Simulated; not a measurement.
# CsBr3 (Pnma): relaxation for a chemical potential

A reference phase for chemical potentials: CsBr3 (Pnma).

Method: plane-wave PAW DFT, PBEsol; relaxation of a reference phase for chemical potentials; PAW set soft_1.

### Step 1. The starting structure

The structure is orthorhombic, space group Pnma (No. 62). Conventional cell: a = 10.056 Å, b = 6.639 Å, c = 9.684 Å, α = 90.00°, β = 90.00°, γ = 90.00°. Nearest to Cs lie 11 Br at 3.59 to 4.54 Å. Nearest to Br lie 1 Br at 2.65 Å and 4 Cs at 3.59 to 3.70 Å. Nearest to Br lie 2 Br at 2.50 to 2.65 Å and 3 Cs at 3.84 to 4.54 Å. Nearest to Br lie 1 Br at 2.50 Å and 4 Cs at 3.75 to 4.14 Å. Farther neighbours and most contacts between anions are not listed.

### Step 2. Reference phase

Cell and atoms are relaxed together, until forces and stress fall under their thresholds.

pbesol/input.yaml reads:

```yaml
crystal:
  lattice:
    - [10.0564003, 0.0, 0.0]
    - [0.0, 6.6386406, 0.0]
    - [0.0, 0.0, 9.6842259]
  atoms:
    - { symbol: Cs, position: [0.18474431, 0.25, 0.45841663] }
    - { symbol: Cs, position: [0.81525569, 0.75, 0.54158337] }
    - { symbol: Cs, position: [0.31525569, 0.75, 0.95841663] }
    - { symbol: Cs, position: [0.68474431, 0.25, 0.04158337] }
    - { symbol: Br, position: [0.82374583, 0.25, 0.38332789] }
    - { symbol: Br, position: [0.17625417, 0.75, 0.61667211] }
    - { symbol: Br, position: [0.67625417, 0.75, 0.88332789] }
    - { symbol: Br, position: [0.32374583, 0.25, 0.11667211] }
    - { symbol: Br, position: [0.62486648, 0.25, 0.5631104] }
    - { symbol: Br, position: [0.37513352, 0.75, 0.4368896] }
    - { symbol: Br, position: [0.87513352, 0.75, 0.0631104] }
    - { symbol: Br, position: [0.12486648, 0.25, 0.9368896] }
    - { symbol: Br, position: [0.4419954, 0.25, 0.73859377] }
    - { symbol: Br, position: [0.5580046, 0.75, 0.26140623] }
    - { symbol: Br, position: [0.0580046, 0.75, 0.23859377] }
    - { symbol: Br, position: [0.9419954, 0.25, 0.76140623] }
basis:
  ecutwfc: 420
  xc_grid: 2
hamiltonian:
  xc: pbesol
  pseudopotentials: { kind: paw, paw: { folder: soft_1 }, xc_functional: pbe }
kpoints:
  mp_grid: { grid: [3, 4, 3] }
scf:
  occupations: { method: fermi_dirac, width: 0.01 }
  max_iter: 150
output:
  forces: true
  stress: true
relax:
  f_tol: 0.01
  max_steps: 60
  cell: {}
checkpoint:
  write: "../pbesol.run"
  compress: false
  write_wavefunctions: false
  write_every: 100000
```

Run with:

```
dft run input.yaml --threads 4 --pin off --max-ram 6594MiB --backend cpu --events-out ev --progress --plain --runs-dir out
```

Numbers of over 12 decimals in the logs are rounded to 6 here.

Output:

```text
[... repeated set-up lines and file paths are left out, and long positions are rounded to six places ...]
Engine: dft, x86_64-unknown-linux-gnu
Pseudopotentials: kind: paw
Pseudopotential: Cs, paw, valence charge 9, recommended cutoff 420 eV (normal), soft_1/Cs.paw
Pseudopotential: Br, paw, valence charge 7, recommended cutoff 420 eV (normal), soft_1/Br.paw
Functional definition: PBEsol
  exchange = pbesol_x
  correlation = pbesol_c
Crystal: 16 atoms, lattice volume = 646.527 Å³
Basis set: ecut = 420 eV, 12603 PW (Γ), exchange–correlation on 144×90×144 points (8 copies of the dense FFT grid, shifted against one another)
Bands: 76, of which v1, the nominal top of the filled ones, is band 60 counted from 1 (59 counted from 0)
Symmetry: 8 space group operations
Space group: Pnma (ITA 62), of the structure as read, at distance tolerance 8.6e-5 Å
k-points: 12 of 36
Non-local potential: Cs, projectors of the file, l = 0: 3, l = 1: 2, l = 2: 2, l = 3: 2
Non-local potential: Br, projectors of the file, l = 0: 2, l = 1: 2, l = 2: 2
PAW form: soft (Blöchl's): semilocal exchange-correlation on the pseudo side does not see the compensation charge
PAW frozen core: Cs, regenerated for the run's functional, and the local potential with it (the file was generated under x = pbe(κ = 0.804, μ = 0.219515), c = pbe(β = 0.066725))
PAW frozen core: Br, regenerated for the run's functional, and the local potential with it (the file was generated under x = pbe(κ = 0.804, μ = 0.219515), c = pbe(β = 0.066725))
PAW one-centre angular grid: Cs, 194 points (default); XC on 64 Gauss nodes
PAW one-centre angular grid: Br, 110 points (default); XC on 64 Gauss nodes
Initial density: superposition of atomic densities (chi_scale 0.1, normalization cell, long waves kept (reshape's long-wave potential 0.02 eV rms))
Initial wavefunctions: pseudopotential atomic-orbital guess
Functional: x = pbesol(κ = 0.804, μ = 0.123457), c = pbesol(β = 0.046)
SCF iter   1: F=—  HF=-55205.966304 eV  |F-HF|=—  |Δ(HF+E_count)|=         —  Δρ=3.58e-2  dr2=2.15e1  ethr=3.10e-3  ⟨swp⟩=10.7  Hψ=4609  notcnv=0  defer=17
preconditioner: auto → Resta (q_TF=auto, 2.061 Å⁻¹)  ε∞=3.3  [insulator: Δε(μ)=2.421 eV  Ē_g=10.108 eV  σ=0.010 eV  W_gap=1.00  n_scr=96 (ndim 8)  ℏωp=15.5 eV  f_vac=0.014  D(μ)=0.00/eV (n_scr^D=0)  ε∞_Penn≈3.3]
SCF iter   2: F=—  HF=-55199.149082 eV  |F-HF|=—  |Δ(HF+E_count)|=    6.82e0  Δρ=1.56e-2  dr2=4.04e0  ethr=3.10e-3  ⟨swp⟩=3.0  Hψ=1824  notcnv=0  defer=144
SCF iter   3: F=—  HF=-55197.306822 eV  |F-HF|=—  |Δ(HF+E_count)|=    1.84e0  Δρ=4.17e-3  dr2=3.64e-1  ethr=3.10e-3  ⟨swp⟩=2.0  Hψ=1344  notcnv=0  defer=144
SCF iter   4: F=—  HF=-55197.164191 eV  |F-HF|=—  |Δ(HF+E_count)|=   1.43e-1  Δρ=1.61e-3  dr2=3.22e-2  ethr=3.04e-4  ⟨swp⟩=2.0  Hψ=1632  notcnv=0  defer=144
SCF iter   5: F=—  HF=-55197.166632 eV  |F-HF|=—  |Δ(HF+E_count)|=   2.44e-3  Δρ=4.80e-4  dr2=2.62e-3  ethr=2.68e-5  ⟨swp⟩=2.0  Hψ=1401  notcnv=0  defer=144
SCF iter   6: F=—  HF=-55197.167784 eV  |F-HF|=—  |Δ(HF+E_count)|=   1.15e-3  Δρ=1.60e-4  dr2=3.37e-4  ethr=2.18e-6  ⟨swp⟩=2.0  Hψ=1438  notcnv=0  defer=144
SCF iter   7: F=—  HF=-55197.168046 eV  |F-HF|=—  |Δ(HF+E_count)|=   2.62e-4  Δρ=8.94e-5  dr2=9.85e-5  ethr=2.81e-7  ⟨swp⟩=2.0  Hψ=1191  notcnv=0  defer=144
SCF iter   8: F=—  HF=-55197.168231 eV  |F-HF|=—  |Δ(HF+E_count)|=   1.85e-4  Δρ=1.83e-5  dr2=4.26e-6  ethr=8.21e-8  ⟨swp⟩=2.0  Hψ=1126  notcnv=0  defer=144
SCF iter   9: F=—  HF=-55197.168243 eV  |F-HF|=—  |Δ(HF+E_count)|=   1.22e-5  Δρ=4.86e-6  dr2=3.97e-7  ethr=3.55e-9  ⟨swp⟩=2.0  Hψ=1419  notcnv=0  defer=144
SCF iter  10: F=-55197.168244 eV  HF=-55197.168244 eV  |F-HF|=3.23e-8  |Δ(HF+E_count)|=   9.35e-7  Δρ=1.24e-6  dr2=1.81e-8  ethr=8.33e-11  ⟨swp⟩=4.0  Hψ=3072  notcnv=0
SCF 1 converged in 10 iterations: F = -55197.168244 eV  dr2 = 1.81e-8
  greatest PAW one-centre occupation: 0.932 electrons in one spin orbital (limit 2), on the Br atom at site 11 (counted from 0), in its partial waves of l = 0
relax step   1: F+E_penalty+E_count = -55197.16824377 eV  Δ(F+E_penalty+E_count) = +0.000e0 eV  max|allowed force component| = 1.081e-1 eV/Å  Δτ_max = 0.0000 Å  P = -0.599 GPa  Ω = 646.527 Å³  (10 SCF iters, dr2 threshold 1.00e-7 eV, accepted)
[... the SCF cycles and remarks between the steps are left out from here to the last step ...]
relax step   2: F+E_penalty+E_count = -55197.21356691 eV  Δ(F+E_penalty+E_count) = -4.532e-2 eV  max|allowed force component| = 4.219e-2 eV/Å  Δτ_max = 0.0597 Å  P = -0.219 GPa  Ω = 632.962 Å³  energy of the carried Pulay correction = +4.748e-4 eV  (6 SCF iters, dr2 threshold 1.30e-6 eV, accepted)
relax step   3: F+E_penalty+E_count = -55197.22831491 eV  Δ(F+E_penalty+E_count) = -1.475e-2 eV  max|allowed force component| = 2.391e-2 eV/Å  Δτ_max = 0.0286 Å  P = -0.020 GPa  Ω = 618.842 Å³  energy of the carried Pulay correction = +9.798e-4 eV  (7 SCF iters, dr2 threshold 1.61e-7 eV, accepted)
relax step   4: F+E_penalty+E_count = -55197.21402162 eV  Δ(F+E_penalty+E_count) = +1.429e-2 eV  max|allowed force component| = 1.072e-1 eV/Å  Δτ_max = 0.0852 Å  P = -0.104 GPa  Ω = 615.360 Å³  energy of the carried Pulay correction = +1.106e-3 eV  (7 SCF iters, dr2 threshold 3.57e-8 eV, rejected (line search))
relax step   5: F+E_penalty+E_count = -55197.22981145 eV  Δ(F+E_penalty+E_count) = -1.497e-3 eV  max|allowed force component| = 4.559e-3 eV/Å  Δτ_max = 0.0204 Å  P = -0.000 GPa  Ω = 615.505 Å³  energy of the carried Pulay correction = +1.101e-3 eV  (9 SCF iters, accepted)
Basis set: ecut = 420 eV, 12043 PW (Γ), exchange–correlation on 144×90×128 points (8 copies of the dense FFT grid, shifted against one another)
Initial wavefunctions: pseudopotential atomic-orbital guess (no wavefunctions were taken with the density)
iter 1 solved again at ethr=2.47e-7 eV; its pass at ethr=3.10e-3 eV (dr2=2.97e-4 eV) is discarded
SCF iter   1: F=—  HF=-55197.228476 eV  |F-HF|=—  |Δ(HF+E_count)|=         —  Δρ=2.44e-5  dr2=4.12e-7  ethr=2.47e-7  ⟨swp⟩=6.6  Hψ=7806  notcnv=0
SCF iter   2: F=—  HF=-55197.228695 eV  |F-HF|=—  |Δ(HF+E_count)|=   2.19e-4  Δρ=1.28e-5  dr2=1.14e-7  ethr=3.44e-10  ⟨swp⟩=2.8  Hψ=1760  notcnv=0
SCF iter   3: F=—  HF=-55197.228696 eV  |F-HF|=—  |Δ(HF+E_count)|=   6.91e-7  Δρ=3.83e-7  dr2=9.84e-10  ethr=9.52e-11  ⟨swp⟩=2.0  Hψ=1584  notcnv=0
SCF iter   4: F=-55197.228696 eV  HF=-55197.228696 eV  |F-HF|=1.46e-11  |Δ(HF+E_count)|=  1.89e-10  Δρ=1.51e-7  dr2=5.87e-11  ethr=1.00e-12  ⟨swp⟩=4.5  Hψ=3315  notcnv=0
SCF 6 converged in 4 iterations: F = -55197.228696 eV  dr2 = 5.87e-11
relax step   6: F+E_penalty+E_count = -55197.22869586 eV  Δ(F+E_penalty+E_count) = +1.116e-3 eV  max|allowed force component| = 4.613e-3 eV/Å  Δτ_max = 0.0000 Å  P = +0.000 GPa  Ω = 615.505 Å³  stress off target by 2.01e-3 GPa  SCF on the basis re-selected at this cell (its energy is not comparable with the rows above)  (4 SCF iters)
basis re-selected at this cell: Δ(F+E_penalty+E_count) = +1.116e-3 eV, ΔP = +0.000 GPa vs the last step (what re-selecting the basis moved, of the pressure what is left beyond the Pulay correction that the steps carried, after the strain that the cell walked [...]
SCF converged after 4 iterations
Free energy (F): -55197.228696 eV
Harris-Foulkes:  -55197.228696 eV  (|F-HF|=1.46e-11)
Internal energy: -55197.228696 eV  (E = F + TS)
E sigma→0 (E₀):  -55197.228696 eV
Fermi energy:    3.116285 eV
--- Per-component energies (eV) ---
  E_band       = -501.987792
  E_kinetic    = 2148.008549
  E_local      = -3605.013335  (includes V_loc(G=0)·N_el)
  E_nonlocal   = 721.608197
  E_hartree    = 1092.202676
  E_xc         = -3044.143549
  E_vxc        = -1849.858303  (∫ρ·V_xc dr)
  E_paw        = -47139.201893  (= ΣΔE_a)
  E_vpaw       = -101.138425  (= ΣTr[D̂ρ^β])
  E_aug_tail   = -0.000026  (compensation charges beyond the density's cutoff)
  E_ewald      = -5372.373222
  E_core_change = 1.683907  (= ΣΔE_core)
  E_smearing   = -0.000000  (= −TS)
  E_closure    = 0.000000  (closes the sum)
  Σ components = -55197.228696   (vs F -55197.228696, Δ=0.00e0)
--- Forces (eV/Å), atoms counted from 1 ---
  atom   1  Cs     0.00358480    -0.00000000    -0.00128209
  atom   2  Cs    -0.00358480     0.00000000     0.00128209
  atom   3  Cs    -0.00358480     0.00000000    -0.00128209
  atom   4  Cs     0.00358480    -0.00000000     0.00128209
  atom   5  Br     0.00146667    -0.00000000     0.00153244
  atom   6  Br    -0.00146667     0.00000000    -0.00153244
  atom   7  Br    -0.00146667     0.00000000     0.00153244
  atom   8  Br     0.00146667    -0.00000000    -0.00153244
  atom   9  Br    -0.00046123     0.00000000    -0.00461325
  atom  10  Br     0.00046123    -0.00000000     0.00461325
  atom  11  Br     0.00046123    -0.00000000    -0.00461325
  atom  12  Br    -0.00046123     0.00000000     0.00461325
  atom  13  Br     0.00221128    -0.00000000     0.00210227
  atom  14  Br    -0.00221128     0.00000000    -0.00210227
  atom  15  Br    -0.00221128     0.00000000     0.00210227
  atom  16  Br     0.00221128    -0.00000000    -0.00210227
  max |Σ_I F_I| component: 4.34e-19 eV/Å
--- Stress (GPa, compression-positive) ---
        0.002007      -0.000000      -0.000000
       -0.000000      -0.000140       0.000000
       -0.000000       0.000000      -0.001423
  P = ⅓ Tr σ = 0.0001 GPa (0.001 kbar)
--- Relaxed structure (5 steps of the walk, 4 accepted, 1 SCFs on fresh bases) ---
  F+E_penalty+E_count = -55197.22869586 eV   max|allowed force component| = 4.613e-3 eV/Å   (the final SCF, on the basis selected at the relaxed cell)
  cell:  # Å, volume = 615.5050 Å³
    - [9.878813, 0, 0]
    - [0, 6.543984, 0]
    - [0, 0, 9.521045]
  atoms:
    - { symbol: Cs, position: [0.185624, 0.250000, 0.461108] }
    - { symbol: Cs, position: [0.814376, 0.75, 0.538892] }
    - { symbol: Cs, position: [0.314376, 0.75, 0.961108] }
    - { symbol: Cs, position: [0.685624, 0.250000, 0.038892] }
    - { symbol: Br, position: [0.825167, 0.250000, 0.382686] }
    - { symbol: Br, position: [0.174833, 0.75, 0.617314] }
    - { symbol: Br, position: [0.674833, 0.75, 0.882686] }
    - { symbol: Br, position: [0.325167, 0.250000, 0.117314] }
    - { symbol: Br, position: [0.627062, 0.250000, 0.565696] }
    - { symbol: Br, position: [0.372938, 0.75, 0.434304] }
    - { symbol: Br, position: [0.872938, 0.75, 0.065696] }
    - { symbol: Br, position: [0.127062, 0.250000, 0.934304] }
    - { symbol: Br, position: [0.439850, 0.250000, 0.742038] }
    - { symbol: Br, position: [0.560150, 0.75, 0.257962] }
    - { symbol: Br, position: [0.060150, 0.75, 0.242038] }
    - { symbol: Br, position: [0.939850, 0.250000, 0.757962] }
```

Wall time 31 s (4 threads of Intel Xeon Platinum 8559C (Emerald Rapids), shared host); peak memory 1.7 GiB; 2 min of CPU time.

Relaxation path:

```
step  energy less that of the first step (eV)  largest force component (eV/Å)  pressure (GPa)  volume (Å³)
   1                                   0.0000                          0.1081           -0.60       646.53
   2                                  -0.0453                          0.0422           -0.22       632.96
   3                                  -0.0601                          0.0239           -0.02       618.84
   4                                  -0.0458                          0.1072           -0.10       615.36
   5                                  -0.0616                          0.0046            0.00       615.51
  6*                                  -0.0605                          0.0046            0.00       615.51
```

Relaxation steps marked * repeat the geometry before them on a plane-wave basis chosen anew for their cell, so energy and pressure can jump there. Relaxation step 4 was tried and not accepted.

Forces are held to the 8 operations that the run works with; a distortion that breaks them can't arise in this run.

```csv
"conventional cell, symmetrised",before,after,change
a (Å),10.056,9.879,-1.8 %
b (Å),6.639,6.544,-1.4 %
c (Å),9.684,9.521,-1.7 %
volume (Å³/atom),40.41,38.47,-4.8 %
```

The atoms that moved most (Å, as changes of fractional coordinates times the final cell):

| atom | dx | dy | dz | length |
| --- | --- | --- | --- | --- |
| Br15 | 0.021 | 0.000 | 0.033 | 0.039 |
| Br16 | -0.021 | 0.000 | -0.033 | 0.039 |
| Br14 | 0.021 | 0.000 | -0.033 | 0.039 |
| Br13 | -0.021 | 0.000 | 0.033 | 0.039 |
| Br12 | 0.022 | 0.000 | -0.025 | 0.033 |
| Br11 | -0.022 | 0.000 | 0.025 | 0.033 |
| Br10 | -0.022 | 0.000 | -0.025 | 0.033 |
| Br9 | 0.022 | 0.000 | 0.025 | 0.033 |

Final coordinates:

```xyz
16
Lattice="9.8788 0.0000 0.0000 0.0000 6.5440 0.0000 0.0000 0.0000 9.5210" Properties=species:S:1:pos:R:3 pbc="T T T"
Cs    1.8337    1.6360    4.3902
Cs    8.0451    4.9080    5.1308
Cs    3.1057    4.9080    9.1508
Cs    6.7732    1.6360    0.3703
Br    8.1517    1.6360    3.6436
Br    1.7271    4.9080    5.8775
Br    6.6665    4.9080    8.4041
Br    3.2123    1.6360    1.1170
Br    6.1946    1.6360    5.3860
Br    3.6842    4.9080    4.1350
Br    8.6236    4.9080    0.6255
Br    1.2552    1.6360    8.8955
Br    4.3452    1.6360    7.0650
Br    5.5336    4.9080    2.4561
Br    0.5942    4.9080    2.3045
Br    9.2846    1.6360    7.2166
```

This step gave:

| Property | Result |
| --- | --- |
| energy per atom on the program's zero | -3449.8268 eV |

The relaxation ends with a largest force component of 0.0046 eV/Å and a pressure of 0.00 GPa.

### Step 3. What came out

| Property | Result |
| --- | --- |
| formation energy from Cs (bcc) and Br (solid Br2 (Cmce)) | -0.982 eV/atom |
| volume per atom, start and end | 40.41 and 38.47 Å³ |
| cell vectors at the end, lengths | 9.879, 6.544, 9.521 Å |

What this shows: The cell shrank by 4.8 % in volume. From the first step to the last the energy fell by 0.060 eV, across changes of basis, and the largest move was 0.039 Å (Br15 and 3 other atoms alike). The energy per atom is on the program's own zero and has a meaning only in differences between runs alike.

[Logs are printed without paths, hosts, clocks, repeated set-up lines and the standing remarks that a program may print on its own settings, such as how far it seeks lower states.]

[Elemental Th, Pa, Ac and Ra were run at their measured lattice, without relaxation.]

[Hosts, paths, dates, database ids (printed as entryN), source tags and the programs' standing remarks are cut or masked in the printed files.]
